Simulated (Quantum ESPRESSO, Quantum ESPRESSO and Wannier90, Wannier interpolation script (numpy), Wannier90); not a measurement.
## ZrN: Hall response under strain

How sensitive is the Hall response of ZrN to the lattice?

Calculated with Quantum ESPRESSO and Wannier90; PBE, plane waves, spinors with spin–orbit coupling; Wannier interpolation.

The database entry behind the starting cell differs from later determinations by our own check (an axis about 0.5 % long against later determinations), so it need not match the best structure at ambient conditions.

## 1. The structure

Symmetry: Fm-3m, No. 225, cubic system. The conventional cell has a = 4.600 Å, b = 4.600 Å, c = 4.600 Å, α = 90.00°, β = 90.00°, γ = 90.00°. Nearest to Zr lie 6 N at 2.30 Å. Nearest to N lie 6 Zr at 2.30 Å. Farther neighbours and most contacts between anions are not listed.

Coordinates:

```cif
data_structure
_symmetry_space_group_name_H-M 'P 1'
_symmetry_Int_Tables_number 1
_cell_length_a 3.2527
_cell_length_b 3.2527
_cell_length_c 3.2527
_cell_angle_alpha 60.000
_cell_angle_beta 60.000
_cell_angle_gamma 60.000
_cell_volume 24.33
loop_
_atom_site_label
_atom_site_type_symbol
_atom_site_fract_x
_atom_site_fract_y
_atom_site_fract_z
_atom_site_occupancy
Zr1 Zr 0.50000 0.50000 0.50000 1
N2 N 0.00000 0.00000 0.00000 1
```

The cell is taken from the Crystallography Open Database. 

## 2. SCF on spinors, Quantum ESPRESSO

A spin Hall current needs spin–orbit coupling here, so the states are spinors from the start. The run fixes the density and the energy scale for the windows of the Wannier step.

The input, scf.in:

```
&control
  calculation = 'scf', prefix = 'w', outdir = './tmp', pseudo_dir = './pseudo'
/
&system
  ibrav = 0, nat = 2, ntyp = 2
  ecutwfc = 71
  occupations = 'smearing', smearing = 'fd', degauss = 0.003675
  nbnd = 31
  noncolin = .true., lspinorb = .true.
/
&electrons
  conv_thr = 1e-09, mixing_beta = 0.4, mixing_mode = 'plain', electron_maxstep = 100
/
CELL_PARAMETERS angstrom
 0.00000000 2.30000000 2.30000000
 2.30000000 0.00000000 2.30000000
 2.30000000 2.30000000 0.00000000
ATOMIC_SPECIES
 Zr 1.0 Zr.upf
 N 1.0 N.upf
ATOMIC_POSITIONS crystal
 Zr 0.50000000 0.50000000 0.50000000
 N 0.00000000 0.00000000 0.00000000
K_POINTS automatic
 8 8 8 0 0 0
```

On the command line:

```sh
$ OMP_NUM_THREADS=1 mpirun -n 8 pw.x -nk 8 -in scf.in > scf.out
```

Log:

```text
[excerpt: banner, timings and solver notes left out]
Program PWSCF v.7.5 starts
     bravais-lattice index     =            0
     lattice parameter (alat)  =       6.1467  a.u.
     unit-cell volume          =     164.2140 (a.u.)^3
     number of atoms/cell      =            2
     number of atomic types    =            2
     number of electrons       =        17.00
     number of Kohn-Sham states=           31
[...]
Called by electrons:
     Called by c_bands:
     Called by *egterg:
     Called by h_psi:
                                        0.00s GPU  (     156 calls)
     General routines
     Parallel routines
=------------------------------------------------------------------------------=
   JOB DONE.
=------------------------------------------------------------------------------=
=------------------------------------------------------------------------------=
   JOB DONE.
=------------------------------------------------------------------------------=
[key lines of the parts left out:]
!    total energy              =    -122.24338778 Ry
the Fermi energy is    17.6203 ev
convergence has been achieved in  11 iterations
```

Run time: 7.7 s. Hardware: 8 MPI ranks of Arm Neoverse V2, shared host; 61 s of CPU time.

Read from the output:

* Fermi energy: 17.62 eV

The run, held to time reversal, converged; its Fermi energy lies at 17.62 eV on this program's zero.

## 3. Non-self-consistent run

This interface needs every point of a uniform mesh, without symmetry, and many empty states for the outer window.

The input, nscf.in:

```
&control
  calculation = 'nscf', prefix = 'w', outdir = './tmp', pseudo_dir = './pseudo', verbosity = 'low'
/
&system
  ibrav = 0, nat = 2, ntyp = 2
  ecutwfc = 71
  occupations = 'smearing', smearing = 'fd', degauss = 0.003675
  nbnd = 40
  noncolin = .true., lspinorb = .true.
  nosym = .true., noinv = .true.
/
&electrons
  conv_thr = 1e-09, mixing_beta = 0.4, mixing_mode = 'plain', electron_maxstep = 100, diago_full_acc = .true.
/
CELL_PARAMETERS angstrom
 0.00000000 2.30000000 2.30000000
 2.30000000 0.00000000 2.30000000
 2.30000000 2.30000000 0.00000000
ATOMIC_SPECIES
 Zr 1.0 Zr.upf
 N 1.0 N.upf
ATOMIC_POSITIONS crystal
 Zr 0.50000000 0.50000000 0.50000000
 N 0.00000000 0.00000000 0.00000000
K_POINTS crystal
125
 0.0000000000 0.0000000000 0.0000000000 0.00800000
 0.0000000000 0.0000000000 0.2000000000 0.00800000
 0.0000000000 0.0000000000 0.4000000000 0.00800000
 ... (the rest of the uniform mesh)
```

On the command line:

```sh
$ OMP_NUM_THREADS=1 mpirun -n 8 pw.x -nk 8 -in nscf.in > nscf.out
```

Log:

```text
[excerpt: banner, timings and solver notes left out]
[banner, memory and clock lines left out]
     bravais-lattice index     =            0
     lattice parameter (alat)  =       6.1467  a.u.
     unit-cell volume          =     164.2140 (a.u.)^3
     number of atoms/cell      =            2
     number of atomic types    =            2
     number of electrons       =        17.00
     number of Kohn-Sham states=           40
     kinetic-energy cutoff     =      71.0000  Ry
     charge density cutoff     =     284.0000  Ry
[...]
Dense  grid:    13323 G-vectors     FFT dimensions: (  36,  36,  36)
     The potential is recalculated from file :
     ./tmp/w.save/charge-density
     Starting wfcs are   28 randomized atomic wfcs +   12 random wfcs
     Band Structure Calculation
     End of band structure calculation
     Number of k-points >= 100: set verbosity='high' to print the bands.
     the Fermi energy is    17.7148 ev
     (compare with:    17.6203 eV, computed in scf)
     XML data file, pseudopotentials, collected wavefunctions
                                        0.00s GPU  (     771 calls)
                                        0.00s GPU  (     771 calls)
```

It took 26 s on 8 MPI ranks; 3.5 min of CPU time.

## 4. Overlaps, projections and spin matrices

Overlaps between neighbouring points give spreads and the position operator; the spin matrices serve the spin current.

The input, pw2wan.in:

```
&inputpp
  outdir = './tmp', prefix = 'w', seedname = 'w'
  write_mmn = .true., write_amn = .true., write_spn = .true., spn_formatted = .true.
/
```

On the command line:

```sh
$ OMP_NUM_THREADS=1 mpirun -n 8 pw2wannier90.x -in pw2wan.in > pw2wannier90.out
```

Log:

```text
[excerpt: banner, timings and solver notes left out]
[banner, memory and clock lines left out]
     Reading nscf_save data
     ./tmp/w.save/
     IMPORTANT: XC functional enforced from input :
     Exchange-correlation= PBE
                           (   1   4   3   4   0   0   0)
     Any further DFT definition will be discarded
     Please, verify this is what you really want
     Reading collected, re-writing distributed wavefunctions
      Spin CASE ( non-collinear )
  Wannier mode is: standalone
  -----------------
  *** Reading nnkp
  -----------------
[...]
0.707107    0.707107    0.707107  2  1  1    1.000000
[... cut ...]
  *** Compute  A projections
  Number of local k points =      125
  AMN calculated
  ---------------
  *** Compute  M
  ---------------
  Number of local k points =      125
  MMN calculated
  ------------------
  *** Compute  Spin
  ------------------
  Number of local k points =      125
  SPIN calculated
  *** Orbital terms are not computed
  *** SHC terms are not computed
  ----------------
  *** Write bands
  ----------------
  *** Plot info is not printed
  *** Parity info is not printed
  ------------
  *** Stop pp
  ------------
     Internal routines:
     Internal routines:
```

Elapsed: 9.1 s, on 8 MPI ranks; 72 s of CPU time.

## 5. Wannier90

The subspace is chosen for smoothness across the zone with the frozen states kept; with no localisation steps the functions are the projections of the trial orbitals on that subspace.

The input, w.win:

```
num_wann = 20
num_bands = 32
exclude_bands = 1-8
dis_win_max = 40.02
dis_froz_max = 20.62
dis_num_iter = 100
dis_conv_tol = 1e-7
dis_mix_ratio = 0.8
num_iter = 0
conv_tol = 1e-6
conv_window = 4
num_print_cycles = 50
guiding_centres = true
spinors = true
spn_formatted = true
write_u_matrices = true
begin projections
f=0.500000,0.500000,0.500000:s;d
f=0.000000,0.000000,0.000000:s;p
end projections
begin unit_cell_cart
ang
 0.00000000 2.30000000 2.30000000
 2.30000000 0.00000000 2.30000000
 2.30000000 2.30000000 0.00000000
end unit_cell_cart
begin atoms_frac
Zr 0.50000000 0.50000000 0.50000000
N 0.00000000 0.00000000 0.00000000
end atoms_frac
mp_grid = 5 5 5
begin kpoints
 0.0000000000 0.0000000000 0.0000000000
 0.0000000000 0.0000000000 0.2000000000
 0.0000000000 0.0000000000 0.4000000000
 ... (the rest of the uniform mesh)
end kpoints
```

On the command line:

```sh
$ OMP_NUM_THREADS=1 mpirun -n 8 wannier90.x w > wannier90.out
```

Log:

```text
[excerpt: banners, tables of k-points and intermediate centres left out]
                                    SYSTEM
                                    ------
                              Lattice Vectors (Ang)
                    a_1     0.000000   2.300000   2.300000
                    a_2     2.300000   0.000000   2.300000
                    a_3     2.300000   2.300000   0.000000
                   Unit Cell Volume:      24.33400  (Ang^3)
                        Reciprocal-Space Vectors (Ang^-1)
                    b_1    -1.365910   1.365910   1.365910
[...]
 All done: wannier90 exiting
```

Numbers from this step:

```
gauge-invariant spread : 22.52 Å²
diagonal spread        : 6.48e-5 Å²
off-diagonal spread    : 3.807 Å²
total spread           : 26.32 Å²
```

Interpolated by postw90 (geninterp) along a path through the zone, the model misses the run's bands near the Fermi energy by 33 meV r.m.s. (96 meV at most).

## 6. Interpolation on dense meshes

The spin Berry curvature peaks sharply where spin–orbit coupling splits states near the Fermi energy, so the sum is repeated on finer meshes, and a temperature smooths the occupation step.

A script takes Wannier90's subspace and gauge as they are, with no iterations of its own, and reads the exact spin matrices. Pairs of states closer than 0.02 eV are damped in the spin and orbital sums (the key broadening serves the optics alone). Meshes are rounded to multiples of the Wannier mesh, and the results are averaged over the point group, which imposes its zeros and equalities. 

The input, berry.in:

```
seed = w
model = wannier90
reduce_mesh = true
fermi_energy = 17.62029
temperature = 300
threads = 8
electrons = 9
meshes = 35 35 35  80 80 80  120 120 120
outer_window = 1.19 40.02
frozen_window = 1.19 20.62
broadening = 0.2
```

On the command line:

```sh
$ python berry.py berry.in
```

Log:

```text
Wannier interpolation of Berry-phase quantities

 bands 32, functions 20, k-points 125 (5 5 5), neighbours 8
 states in the outer window: 26 to 30; frozen: 10 to 20
 subspace: Omega_I = 22.5153 A^2 [...]; least singular value of the projections 1.68e-01; [...]; share on the trial orbitals 0.9782
 total spread 26.3220 A^2
   n      centre (A)                     spread (A^2)
   1    2.3000    2.3000    2.3000     2.8417
   2    2.3000    2.3000    2.3000     2.8417
   3    2.3000    2.3000    2.3000     1.0616
   4    2.3000    2.3000    2.3000     1.0616
   5    2.3000    2.3000    2.3000     1.6465
   6    2.3000    2.3000    2.3000     1.6465
[...]
sums are averaged over 96 operations of the point group (48 with time reversal)
 Fermi level of the model for 9 electrons at 300 K: 17.6208 eV (+1 meV from the typed one)
 model ready after 2 s

 anomalous Hall conductivity at the Fermi level (S/cm)
   mesh            T = 0: yz          zx          xy    |  T: yz          zx          xy       seconds   points summed
   35   35   35          0.0         0.0         0.0  |         0.0         0.0         0.0       4.0     42875
   80   80   80          0.0         0.0         0.0  |         0.0         0.0         0.0       1.8     18125
  120  120  120          0.0         0.0         0.0  |         0.0         0.0         0.0       4.9     51625
 mesh 35 35 35: spin Hall z:xy x:yz y:zx     -72.9     -72.9     -72.9; orbital     676.2     676.2     676.2; Nernst   0.000   0.000   0.000
 mesh 80 80 80: spin Hall z:xy x:yz y:zx    -107.6    -107.6    -107.6; orbital     717.1     717.1     717.1; Nernst   0.000   0.000   0.000
 mesh 120 120 120: spin Hall z:xy x:yz y:zx     -89.7     -89.7     -89.7; orbital     692.4     692.4     692.4; Nernst   0.000   0.000   0.000
 largest part removed by the averaging on the shifted mesh 35 35 35 (noise of model and mesh): ahc 0, shc 20, ohc 186

 at the Fermi level, T = 300 K: states below 9.000, density of states 0.666 /eV a cell
[...]
plasma energies xx yy zz (eV):    8.715    8.715    8.715
[...]
spin Hall conductivity ((hbar/e) S/cm); rows current, columns field
   x         0.0        0.0        0.0
             0.0        0.0      -89.7
             0.0       89.7        0.0
   y         0.0        0.0       89.7
             0.0        0.0        0.0
           -89.7        0.0        0.0
   z         0.0      -89.7        0.0
            89.7        0.0        0.0
             0.0        0.0        0.0
 orbital (atom-centred) Hall conductivity ((hbar/e) S/cm); rows current, columns field
   x         0.0        0.0        0.0
             0.0        0.0      692.4
             0.0     -692.4        0.0
   y         0.0        0.0     -692.4
             0.0        0.0        0.0
           692.4        0.0        0.0
   z         0.0      692.4        0.0
          -692.4        0.0        0.0
             0.0        0.0        0.0
[...]
done after 12 s
```

Elapsed: 13 s, on 8 threads; peak memory 0.24 GiB.

The model follows the run's bands within 1.5 eV of the Fermi energy to 33 meV r.m.s. and 96 meV at worst, inside the 50 and 400 meV that were set as limits.

On the meshes from coarse to fine the spin Hall component z:xy at 300 K reads -73, -108 and -90 (hbar/e) S/cm. The last step changes it by about 20 %, so the sum is not converged.

T = 300 K, mesh [120, 120, 120]. The spin Hall conductivity, z:xy = x:yz = y:zx by shift of the Fermi energy, zero at the neutral filling:

```
shift of the Fermi energy (eV)  spin Hall conductivity, z:xy = x:yz = y:zx ((hbar/e) S/cm)
                         -1.50                                                       -12.1
                         -1.40                                                       -11.7
                         -1.35                                                       -11.6
                         -1.25                                                       -11.4
                         -1.20                                                       -11.3
                         -1.10                                                       -11.2
                         -1.00                                                       -11.2
                         -0.95                                                       -11.2
                         -0.85                                                       -11.3
                         -0.75                                                       -11.4
                         -0.70                                                       -11.5
                         -0.60                                                       -11.8
                         -0.55                                                       -11.8
                         -0.45                                                        -7.9
                         -0.35                                                        13.1
                         -0.30                                                        15.6
                         -0.20                                                        -7.6
                         -0.10                                                       -49.9
                         -0.05                                                       -72.1
                          0.00                                                       -89.7
                          0.05                                                        -102
                          0.10                                                        -107
                          0.20                                                        -109
                          0.30                                                        -105
                          0.35                                                        -102
                          0.45                                                       -96.8
                          0.55                                                       -91.5
                          0.60                                                       -87.9
                          0.70                                                       -80.9
                          0.75                                                       -75.1
                          0.85                                                         -62
                          0.95                                                       -51.9
                          1.00                                                       -52.8
                          1.10                                                       -73.4
                          1.20                                                       -81.3
                          1.25                                                       -86.4
                          1.35                                                       -86.5
                          1.40                                                       -87.4
                          1.50                                                       -93.1
```

## 7. Self-consistent run, Quantum ESPRESSO

The cell is changed (volume strain -0.080, counted from the unstrained cell), and the chain is run anew.

The cell differs from the one that the last finished run ended in (a 3.253 → 3.164 Å, b 3.253 → 3.164 Å, c 3.253 → 3.164 Å).

Edit scf.in of step 2 so:

```diff
@@ -14,5 +14,5 @@
 CELL_PARAMETERS angstrom
- 0.00000000 2.30000000 2.30000000
- 2.30000000 0.00000000 2.30000000
- 2.30000000 2.30000000 0.00000000
+ 0.00000000 2.23695430 2.23695430
+ 2.23695430 0.00000000 2.23695430
+ 2.23695430 2.23695430 0.00000000
 ATOMIC_SPECIES
```

On the command line:

```sh
$ OMP_NUM_THREADS=1 mpirun -n 8 pw.x -nk 8 -in scf.in > scf.out
```

Log:

```text
[excerpt: banner, timings and solver notes left out]
[banner, memory and clock lines left out]
     bravais-lattice index     =            0
     lattice parameter (alat)  =       5.9782  a.u.
     unit-cell volume          =     151.0769 (a.u.)^3
     number of atoms/cell      =            2
     number of atomic types    =            2
     number of electrons       =        17.00
     number of Kohn-Sham states=           31
[...]
The total energy is F=E-TS. E is the sum of the following terms:
     one-electron contribution =      -1.08596334 Ry
     hartree contribution      =      12.42673465 Ry
     xc contribution           =     -26.45729875 Ry
     ewald contribution        =    -107.11617616 Ry
     convergence has been achieved in  11 iterations
     XML data file, charge density, pseudopotentials, collected wavefunctions
                                        0.00s GPU  (     153 calls)
                                        0.00s GPU  (     153 calls)
[key lines of the parts left out:]
!    total energy              =    -122.23337057 Ry
the Fermi energy is    19.2346 ev
```

It took 7.3 s on 8 MPI ranks.

Read from the output:

```yaml
fermi_energy: 19.23 eV
```

The run, held to time reversal, converged; its Fermi energy lies at 19.23 eV on this program's zero.

(Continued in part 2 of 2.)

[Logs and program files are shortened in this print: banners, set-up blocks, solver, clock and traceback lines can be left out without a mark of their own.]

[Logs are printed without paths, hosts, clocks, repeated set-up lines and the standing remarks that a program may print on its own settings, such as how far it seeks lower states.]

[Hosts, paths, dates, database ids (printed as entryN), source tags and the programs' standing remarks are cut or masked in the printed files.]

[Where a cell is said to come from a database of computed structures, the database is the Materials Project.]

[Lattice constants of own cells that a recipe calls measured were typed without a cited source.]
